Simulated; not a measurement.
In doubt: masses and optical values from hybrid runs of this build are listed as unsure (in some of the runs), which bears on the screening that GW takes from such a start.

Consider Si3N4 (Fd-3m).

Symmetry: Fd-3m, No. 227, cubic system. Conventional cell: a = 7.787 Å, b = 7.787 Å, c = 7.787 Å, α = 90.00°, β = 90.00°, γ = 90.00°. Nearest to Si lie 6 N at 1.89 Å. Si has 4 N at 1.79 Å nearest. N has 4 Si at 1.79 to 1.89 Å nearest. Farther neighbours and most contacts between anions are not listed.

```yaml
crystal:
  lattice:
    - [0.00000, 3.89372, 3.89372]
    - [3.89372, 0.00000, 3.89372]
    - [3.89372, 3.89372, 0.00000]
  atoms:
    - { symbol: Si, position: [0.12500, 0.12500, 0.62500] }
    - { symbol: Si, position: [0.12500, 0.62500, 0.12500] }
    - { symbol: Si, position: [0.62500, 0.12500, 0.12500] }
    - { symbol: Si, position: [0.12500, 0.12500, 0.12500] }
    - { symbol: Si, position: [0.75000, 0.75000, 0.75000] }
    - { symbol: Si, position: [0.50000, 0.50000, 0.50000] }
    - { symbol: N, position: [0.36756, 0.36756, 0.36756] }
    - { symbol: N, position: [0.35269, 0.88244, 0.88244] }
    - { symbol: N, position: [0.88244, 0.88244, 0.35269] }
    - { symbol: N, position: [0.88244, 0.35269, 0.88244] }
    - { symbol: N, position: [0.36756, 0.36756, 0.89731] }
    - { symbol: N, position: [0.36756, 0.89731, 0.36756] }
    - { symbol: N, position: [0.88244, 0.88244, 0.88244] }
    - { symbol: N, position: [0.89731, 0.36756, 0.36756] }
```

The cell and positions are those that the Materials Project relaxed with its own functionals (PBE, PBE+U or r2SCAN), kept fixed. This is not the form that Si3N4 usually takes at ambient conditions. PAW set soft_2, made with PBE.

Gaps computed with an electronic-structure code without a self-energy: HSE06 4.65 eV, r2SCAN 3.93 eV and PBE0 5.40 eV.

Q: What gap should G0W0 on HSE06 give (4×4×4 mesh, 252 empty bands, screening to 96 eV, default PAW files)?

About 5.03 eV: on its mesh the run moves the gap from 4.68 eV by +0.37 eV, and the mesh misses the edges by 0.03 eV. Among the scalar-relativistic levels given, PBE0 is nearest (+0.37 eV). Bands and cutoff are finite, so the gap is not at the basis limit. The miss can reach some tenths of an eV and take either sign; the mesh is an error of its own.

Measured cost of this study's runs, whether or not they are used above (Si3N4, 14 atoms), all on 1 × NVIDIA GB200 (shared by up to 2 runs) with 24 threads of Arm Neoverse V2, shared host:

| run | level | k-mesh | cutoff | empty bands | screening cutoff | frequencies | wall time |
| --- | --- | --- | --- | --- | --- | --- | --- |
| SCF and bands | HSE06 | 4×4×4 | 420 eV | – | – | – | 5.5 s |
| SCF and bands | r2SCAN | 6×6×6 | 500 eV | – | – | – | 1.5 s |
| G0W0 | HSE06 | 4×4×4 | 420 eV | 252 | 96 eV | contour deformation | 11 s |
| SCF and bands | PBE0 | 4×4×4 | 420 eV | – | – | – | 5.4 s |

[Paths, hosts, dates, memory and timing lines, banners, echoed tables and standing remarks are left out of the program output.]

[Logs are printed without paths, hosts, clocks, repeated set-up lines and the standing remarks that a program may print on its own settings, such as how far it seeks lower states.]

[Runs of the session that timed out or met a known fault of the program may be left out.]

[Cells called generated may have been cut or substituted from an entry of the Crystallography Open Database or the Materials Project.]

[Hosts, paths, dates, database ids (printed as entryN), source tags and the programs' standing remarks are cut or masked in the printed files.]
